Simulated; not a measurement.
# Moving the knobs of a GW run on LuAlO3 (Pnma)

Aim: change settings of a G0W0 run on LuAlO3 (Pnma) and see what moves.

Program: an electronic-structure code. Level of theory: G0W0 on LDA, plane waves, PAW. Results are calculated unless marked as measured.

In doubt: one-shot GW on d or f shells is unsure, so the values of those runs are not to be relied on; masses and optical values from hybrid runs of this build are listed as unsure (step 4), which bears on the screening that GW takes from such a start.

## (1) The structure

It takes space group Pnma (No. 62, orthorhombic). The conventional cell has a = 5.362 Å, b = 7.360 Å, c = 5.120 Å, α = 90.00°, β = 90.00°, γ = 90.00°. Nearest to Lu lie 8 O at 2.19 to 2.59 Å. Al has 6 O at 1.92 to 1.94 Å nearest. Nearest to O lie 2 Al at 1.92 Å and 2 Lu at 2.19 to 2.25 Å. Nearest to O lie 2 Al at 1.92 to 1.94 Å and 3 Lu at 2.23 to 2.59 Å. Farther neighbours and most contacts between anions are not listed.

The cell and positions are those that the Materials Project relaxed with its own functionals (PBE, PBE+U or r2SCAN), kept fixed. Spin-orbit coupling is left out unless a step names it. The default PAW set here is soft_2. Its files were made with PBE.

## (2) The base run: 2×2×2 mesh, 431 empty bands, screening to 96 eV

Now the one-shot GW correction: screening in the RPA, then the self-energy of the levels asked for.

input.yaml

```yaml
crystal:
  lattice:
    - [5.361787, 0.0, 0.0]
    - [0.0, 7.36044, 0.0]
    - [0.0, 0.0, 5.119996]
  atoms:
    - { symbol: Lu, position: [0.936424, 0.75, 0.017124] }
    - { symbol: Lu, position: [0.436424, 0.75, 0.482876] }
    - { symbol: Lu, position: [0.563576, 0.25, 0.517124] }
    - { symbol: Lu, position: [0.063576, 0.25, 0.982876] }
    - { symbol: Al, position: [0.5, 0.0, 0.0] }
    - { symbol: Al, position: [0.5, 0.5, 0.0] }
    - { symbol: Al, position: [0.0, 0.0, 0.5] }
    - { symbol: Al, position: [0.0, 0.5, 0.5] }
    - { symbol: O, position: [0.46717, 0.25, 0.102102] }
    - { symbol: O, position: [0.200364, 0.552919, 0.198775] }
    - { symbol: O, position: [0.200364, 0.947081, 0.198775] }
    - { symbol: O, position: [0.700364, 0.947081, 0.301225] }
    - { symbol: O, position: [0.700364, 0.552919, 0.301225] }
    - { symbol: O, position: [0.96717, 0.25, 0.397898] }
    - { symbol: O, position: [0.03283, 0.75, 0.602102] }
    - { symbol: O, position: [0.299636, 0.052919, 0.698775] }
    - { symbol: O, position: [0.299636, 0.447081, 0.698775] }
    - { symbol: O, position: [0.799636, 0.052919, 0.801225] }
    - { symbol: O, position: [0.799636, 0.447081, 0.801225] }
    - { symbol: O, position: [0.53283, 0.75, 0.897898] }
kpoints:
  mp_grid: { grid: [2, 2, 2] }
hamiltonian:
  xc: lda
scf:
  occupations: { method: fixed }
gw:
  n_empty_bands: 431
  ecut_chi: 96
  qp_bands: [v4, c4]
  qp_kpoints: band_edges
  screening: { model: contour_deformation }
```

The run is started by

```sh
$ dft run input.yaml --threads 24 --pin off --max-ram 82944MiB --backend cuda --events-out ev --progress --plain --runs-dir out --devices 1 --max-vram 78GiB
```

Numbers of over 12 decimals in the logs are rounded to 6 here.

What it wrote:

```text
GPUs: using 1 of 1 available (devices: 1).
Engine: dft, aarch64-unknown-linux-gnu
Pseudopotentials: kind: paw
Pseudopotential: Lu, paw, valence charge 25, recommended cutoff 420 eV (normal), Lu.paw
Pseudopotential: Al, paw, valence charge 3, recommended cutoff 420 eV (normal), Al.paw
Pseudopotential: O, paw, valence charge 6, recommended cutoff 420 eV (normal), O.paw
Functional definition: SPW92
  exchange = slater_x
  correlation = pw_c
[...]
Crystal: 20 atoms, lattice volume = 202.061 Å³
Basis set: ecut = 420 eV, 3969 PW (Γ)
Bands: 112, of which v1, the nominal top of the filled ones, is band 92 counted from 1 (91 counted from 0)
Symmetry: 8 space group operations
Space group: Pnma (ITA 62), of the structure as read, at distance tolerance 5.9e-5 Å
k-points: 8
Non-local potential: Lu, projectors of the file, l = 0: 3, l = 1: 2, l = 2: 2, l = 3: 3
Non-local potential: Al, projectors of the file, l = 0: 2, l = 1: 2, l = 2: 1
Non-local potential: O, projectors of the file, l = 0: 2, l = 1: 2, l = 2: 1
PAW form: soft (Blöchl's): semilocal exchange-correlation on the pseudo side does not see the compensation charge
PAW frozen core: Lu, regenerated for the run's functional, and the local potential with it (the file was generated under x = pbe(κ = 0.804, μ = 0.219515), c = pbe(β = 0.066725))
PAW frozen core: Al, regenerated for the run's functional, and the local potential with it (the file was generated under x = pbe(κ = 0.804, μ = 0.219515), c = pbe(β = 0.066725))
PAW frozen core: O, regenerated for the run's functional, and the local potential with it (the file was generated under x = pbe(κ = 0.804, μ = 0.219515), c = pbe(β = 0.066725))
PAW one-centre angular grid: Lu, 590 points (default); XC on 64 Gauss nodes
PAW one-centre angular grid: Al, 110 points (default); XC on 64 Gauss nodes
PAW one-centre angular grid: O, 110 points (default); XC on 64 Gauss nodes
Initial density: superposition of atomic densities (neutral atoms: chi_scale 0, normalization atom), corrected by the library's trained network
Initial wavefunctions: pseudopotential atomic-orbital guess
[...]
Functional: x = slater, c = lda
SCF iter   1: F=—  HF=-66725.527532 eV  |F-HF|=—  |Δ(HF+E_count)|=         —  Δρ=1.91e-2  dr2=6.73e-1  ethr=1.77e-3  ⟨swp⟩=6.0  Hψ=3539  notcnv=0  defer=130
preconditioner: auto → Resta (q_TF=auto, 2.686 Å⁻¹)  ε∞=6.4  [insulator: Δε(μ)=5.439 eV  Ē_g=14.866 eV  n_scr=62 (ndim 8)  ℏωp=34.7 eV  f_vac=0.000  ε∞_Penn≈6.4]
SCF iter   2: F=—  HF=-66725.336685 eV  |F-HF|=—  |Δ(HF+E_count)|=   1.91e-1  Δρ=4.68e-3  dr2=2.15e-2  ethr=3.66e-4  ⟨swp⟩=3.6  Hψ=1772  notcnv=0  defer=140
SCF iter   3: F=—  HF=-66725.331329 eV  |F-HF|=—  |Δ(HF+E_count)|=   5.36e-3  Δρ=2.45e-3  dr2=7.34e-3  ethr=1.17e-5  ⟨swp⟩=2.9  Hψ=1388  notcnv=0  defer=140
SCF iter   4: F=—  HF=-66725.331133 eV  |F-HF|=—  |Δ(HF+E_count)|=   1.96e-4  Δρ=1.02e-3  dr2=1.38e-3  ethr=3.99e-6  ⟨swp⟩=4.0  Hψ=1923  notcnv=0  defer=140
SCF iter   5: F=—  HF=-66725.328979 eV  |F-HF|=—  |Δ(HF+E_count)|=   2.15e-3  Δρ=2.70e-4  dr2=9.21e-5  ethr=7.49e-7  ⟨swp⟩=3.0  Hψ=2234  notcnv=0  defer=140
SCF iter   6: F=—  HF=-66725.328972 eV  |F-HF|=—  |Δ(HF+E_count)|=   7.09e-6  Δρ=8.45e-5  dr2=1.56e-5  ethr=5.01e-8  ⟨swp⟩=2.2  Hψ=1652  notcnv=0  defer=132
SCF iter   7: F=—  HF=-66725.328966 eV  |F-HF|=—  |Δ(HF+E_count)|=   6.21e-6  Δρ=3.32e-5  dr2=1.81e-6  ethr=8.50e-9  ⟨swp⟩=2.6  Hψ=1897  notcnv=0  defer=135
SCF iter   8: F=—  HF=-66725.328966 eV  |F-HF|=—  |Δ(HF+E_count)|=   3.29e-7  Δρ=1.74e-5  dr2=5.35e-7  ethr=9.84e-10  ⟨swp⟩=3.4  Hψ=2099  notcnv=0  defer=135
SCF iter   9: F=-66725.328965 eV  HF=-66725.328965 eV  |F-HF|=4.84e-8  |Δ(HF+E_count)|=   1.48e-7  Δρ=4.82e-6  dr2=5.70e-8  ethr=5.43e-11  ⟨swp⟩=14.0  Hψ=6165  notcnv=0
SCF 1 converged in 9 iterations: F = -66725.328965 eV  dr2 = 5.70e-8
[...]
NSCF: frozen V_eff on 8 k-points
[...]
SCF converged after 9 iterations
[...]
0    96     18.0753   -10.9055    -4.5582   -17.1381  0.8262    19.7727    19.7496  root
     1    89     11.0916   -30.4802     5.0974   -24.4855  0.7843    10.1869    10.1944  root
     1    90     11.0916   -30.4802     5.0974   -24.4855  0.7843    10.1869    10.1944  root
     1    91     11.3895   -31.8301     5.1737   -25.7314  0.7846    10.4568    10.4646  root
     1    92     11.3895   -31.8301     5.1737   -25.7314  0.7846    10.4568    10.4646  root
     1    93     17.7051    -9.5174    -4.6406   -15.7288  0.8328    19.2955    19.2758  root
     1    94     17.7051    -9.5174    -4.6406   -15.7288  0.8328    19.2955    19.2758  root
     1    95     18.3646   -10.1125    -4.6903   -16.4122  0.8310    19.9952    19.9741  root
[...]
7    93     18.3251    -9.9904    -4.6676   -16.2611  0.8282    19.9498    19.9282  root
     7    94     18.3251    -9.9904    -4.6676   -16.2611  0.8282    19.9498    19.9282  root
     7    95     18.3251    -9.9904    -4.6676   -16.2611  0.8282    19.9498    19.9282  root
     7    96     18.3251    -9.9904    -4.6676   -16.2611  0.8282    19.9498    19.9282  root
```

Wall time 4.5 s (1 × NVIDIA GB200 (shared by 2 runs) with 24 threads of Arm Neoverse V2, shared host); peak memory 1.6 GiB; 15 s of CPU time.

Reading the cycles: dr2 is the Hartree energy of the density residual (eV), the measure of convergence; HF is the Harris–Foulkes estimate of the energy, which meets the free energy F at convergence.

Numbers from this step:

| Item | Value |
| --- | --- |
| bands summed | 523 |
| RPA ε∞ on this mesh (eigenvalues) | 3.965, 4.158, 4.168 |
| plane waves in the screening matrix | 415 |
| q-points in the mesh | 8 |
| G0W0 gap on the mesh | 7.631 eV |
| k of the valence top | 0, 0, 0 |
| k of the conduction bottom | 0, 0, 0 |
| starting gap on the mesh | 5.617 eV |
| Z at the valence top | 0.7867 |
| Z at the conduction bottom | 0.8358 |
| least direct G0W0 gap on the computed points | 7.631 eV |

The gap on the mesh goes from 5.62 eV to 7.63 eV, a correction of +2.01 eV. Between the two edge states, bare exchange in place of the xc potential would open the gap by 11.01 eV, and correlation takes back 9.00 eV.

## (3) Variant: larger pair-density box

input.yaml, as its differences from that of step 2:

```diff
@@ -33,4 +33,4 @@
 gw:
-  n_empty_bands: 431
-  ecut_chi: 96
+  n_empty_bands: 458
+  ecut_chi: 100
   qp_bands: [v4, c4]
@@ -38 +38,2 @@
   screening: { model: contour_deformation }
+  ecutfock_ratio: 2
```

What it wrote:

```text
GPUs: using 1 of 1 available (devices: 1).
[...]
Crystal: 20 atoms, lattice volume = 202.061 Å³
Basis set: ecut = 420 eV, 3969 PW (Γ)
Bands: 112, of which v1, the nominal top of the filled ones, is band 92 counted from 1 (91 counted from 0)
[... 1 set-up line as in the run before ...]
[...]
k-points: 8
[...]
SCF iter   1: F=—  HF=-66725.527532 eV  |F-HF|=—  |Δ(HF+E_count)|=         —  Δρ=1.91e-2  dr2=6.73e-1  ethr=1.77e-3  ⟨swp⟩=6.0  Hψ=3539  notcnv=0  defer=130
[...]
SCF iter   9: F=-66725.328965 eV  HF=-66725.328965 eV  |F-HF|=4.84e-8  |Δ(HF+E_count)|=   1.48e-7  Δρ=4.82e-6  dr2=5.70e-8  ethr=5.43e-11  ⟨swp⟩=14.0  Hψ=6165  notcnv=0
SCF 1 converged in 9 iterations: F = -66725.328965 eV  dr2 = 5.70e-8
[...]
NSCF: frozen V_eff on 8 k-points
[...]
SCF converged after 9 iterations
[...]
0    96     18.0753   -10.9055    -4.5758   -17.1381  0.8261    19.7547    19.7320  root
     1    89     11.0916   -30.4802     5.0833   -24.4855  0.7839    10.1726    10.1803  root
     1    90     11.0916   -30.4802     5.0833   -24.4855  0.7839    10.1726    10.1803  root
     1    91     11.3895   -31.8301     5.1614   -25.7314  0.7843    10.4443    10.4523  root
     1    92     11.3895   -31.8301     5.1614   -25.7314  0.7843    10.4443    10.4523  root
     1    93     17.7051    -9.5174    -4.6564   -15.7288  0.8327    19.2794    19.2601  root
     1    94     17.7051    -9.5174    -4.6564   -15.7288  0.8327    19.2794    19.2601  root
     1    95     18.3646   -10.1125    -4.7085   -16.4122  0.8309    19.9766    19.9559  root
[...]
7    93     18.3251    -9.9904    -4.6827   -16.2611  0.8282    19.9343    19.9130  root
     7    94     18.3251    -9.9904    -4.6827   -16.2611  0.8282    19.9343    19.9130  root
     7    95     18.3251    -9.9904    -4.6827   -16.2611  0.8282    19.9343    19.9130  root
     7    96     18.3251    -9.9904    -4.6827   -16.2611  0.8282    19.9343    19.9130  root
```

It took 6.5 s on 1 × NVIDIA GB200 (shared by 2 runs) with 24 threads; peak memory 1.8 GiB.

The G0W0 gap on the mesh is 7.645 eV.

Against the base:

```tsv
setting	base	variant
empty bands	431	458
screening cutoff (eV)	96	100
ecutfock ratio	-	2
```

```tsv
quantity	variant	base
starting gap on the mesh	5.617	5.617
G0W0 gap on the mesh	7.645	7.631
least direct G0W0 gap on the computed points	7.645	7.631
Z at the valence top	0.786	0.787
Z at the conduction bottom	0.836	0.836
```

## (4) Variant: starting point

This step: G0W0 on Hartree-Fock, plane waves, PAW.

input.yaml, as its differences from that of step 3:

```diff
@@ -29,3 +29,3 @@
 hamiltonian:
-  xc: lda
+  xc: hf
 scf:
@@ -38,2 +38 @@
   screening: { model: contour_deformation }
-  ecutfock_ratio: 2
```

What it wrote:

```text
GPUs: using 1 of 1 available (devices: 1).
[...]
davidson cushion auto → on  (no smearing: the cushion is to keep the highest requested band from converging to the state above it; pin scf.eigensolver.cushion to override)
[...]
Crystal: 20 atoms, lattice volume = 202.061 Å³
Basis set: ecut = 420 eV, 3969 PW (Γ)
Bands: 112, of which v1, the nominal top of the filled ones, is band 92 counted from 1 (91 counted from 0)
[... 1 set-up line as in the run before ...]
[...]
k-points: 8
[...]
SCF iter   1: F=—  HF=-67314.469651 eV  |F-HF|=—  |Δ(HF+E_count)|=         —  Δρ=1.53e-2  dr2=3.65e-1  ethr=1.77e-3  ⟨swp⟩=5.2  Hψ=4123  notcnv=0
[...]
SCF iter   2: F=—  HF=-67314.417151 eV  |F-HF|=—  |Δ(HF+E_count)|=   5.25e-2  Δρ=8.42e-3  dr2=1.02e-1  ethr=1.98e-4  ⟨swp⟩=4.8  Hψ=2838  notcnv=0
[...]
SCF iter   3: F=-67314.391134 eV  HF=-67314.389576 eV  |F-HF|=1.56e-3  |Δ(HF+E_count)|=   2.76e-2  Δρ=1.77e-3  dr2=1.86e-3  ethr=9.60e-7  ⟨swp⟩=4.1  Hψ=4931  notcnv=0
SCF 1 stopped early in 3 iterations: F = -67314.391134 eV  dr2 = 1.86e-3
[...]
Exchange kernel: α = 1.0000, full range, Wigner–Seitz truncation, v(0) = 4660.3308 eV·Å³, q-mesh 2×2×2, nearest image of the exchange supercell L = 10.24 Å, pair-density grid 30×40×30, without the augmentation charges, whose exchange is taken in its separable form by FFT convolution over the k-point mesh (sized by the pseudopotential files, 36×50×36 at the most), smooth part of the exact exchange by density-matrix convolution in up to 2.30 GiB of GPU memory as planned if the GPU has room (build and FFT work areas not counted)
Frozen-core exchange: fock
SCF iter   1: F=—  HF=-67295.970285 eV  |F-HF|=—  |Δ(HF+E_count)|=         —  Δρ=2.87e-2  dr2=8.66e-1  ethr=1.01e-5  ⟨swp⟩=6.8  Hψ=4591  notcnv=0
[...]
hybrid outer 1: dexx = +5.202e0 eV, tail = 4.00e-1 eV
[...]
hybrid outer 2: dexx = +1.004e-2 eV, tail = 3.35e-3 eV, Δε = 9.05e-2 eV (about 1.97e-2 eV left of the loop's levels)
[...]
SCF 5 converged in 2 iterations: F = -67296.607072 eV  dr2 = 4.68e-8
[...]
0    96     24.4913    -9.2205    -3.0326    -9.2455  0.9190    21.4980    21.4836  root
     1    89      6.1025   -26.5764     3.0551   -26.5519  0.8935     9.1144     9.1332  root
     1    90      6.1025   -26.5764     3.0551   -26.5519  0.8935     9.1144     9.1332  root
     1    91      6.3785   -26.9708     3.0815   -26.9261  0.8936     9.3965     9.4152  root
     1    92      6.3785   -26.9708     3.0815   -26.9261  0.8936     9.3965     9.4152  root
     1    93     24.0144    -8.0494    -3.0837    -8.0854  0.9214    20.9813    20.9667  root
     1    94     24.0144    -8.0494    -3.0837    -8.0854  0.9214    20.9813    20.9667  root
     1    95     24.7983    -8.6167    -3.1016    -8.6441  0.9206    21.7391    21.7242  root
[...]
7    93     24.7102    -8.3318    -3.0833    -8.3600  0.9201    21.6702    21.6552  root
     7    94     24.7102    -8.3318    -3.0833    -8.3600  0.9201    21.6702    21.6552  root
     7    95     24.7102    -8.3318    -3.0833    -8.3600  0.9201    21.6702    21.6552  root
     7    96     24.7102    -8.3318    -3.0833    -8.3600  0.9201    21.6702    21.6552  root
```

Run time: 31 s. Hardware: 1 × NVIDIA GB200 (shared by 2 runs) with 24 threads; peak memory 2.4 GiB.

The G0W0 gap on the mesh is 10.723 eV.

Against the base:

```tsv
setting	base	variant
start	LDA	Hartree-Fock
empty bands	431	458
screening cutoff (eV)	96	100
```

```tsv
quantity	variant	base
starting gap on the mesh	16.769	5.617
G0W0 gap on the mesh	10.723	7.631
least direct G0W0 gap on the computed points	10.723	7.631
Z at the valence top	0.894	0.787
Z at the conduction bottom	0.920	0.836
```

## (5) Summary of results

| Property | Result |
| --- | --- |
| base | 7.63 eV, 4.5 s |
| larger pair-density box | 7.65 eV, 6.5 s |
| starting point | 10.72 eV, 31 s |

**Reading.** Larger pair-density box: the gap moves by +0.01 eV. The variant differs from the base in empty bands, screening cutoff and ecutfock ratio together, so the change can't be laid to one of them. Starting point: the gap moves by +3.09 eV and the time by a factor of 6.8. The variant differs from the base in start, empty bands and screening cutoff together, so the change can't be laid to one of them. All runs here use a coarse mesh and modest cutoffs; they test settings and are not final values. The 2×2×2 mesh is coarse for this cell (its supercell is 10 Å along the shortest edge). The RPA ε∞ on it, from the LDA start, is 3.96, 4.16 and 4.17; such meshes misread the long-range screening, most where the gap is narrow. The many-body steps are scalar-relativistic: spin-orbit coupling is not in them.

[Paths, hosts, dates, memory and timing lines, banners, echoed tables and standing remarks are left out of the program output.]

[Logs are printed without paths, hosts, clocks, repeated set-up lines and the standing remarks that a program may print on its own settings, such as how far it seeks lower states.]

[Runs of the session that timed out or met a known fault of the program may be left out.]

[Cells called generated may have been cut or substituted from an entry of the Crystallography Open Database or the Materials Project.]

[Hosts, paths, dates, database ids (printed as entryN), source tags and the programs' standing remarks are cut or masked in the printed files.]
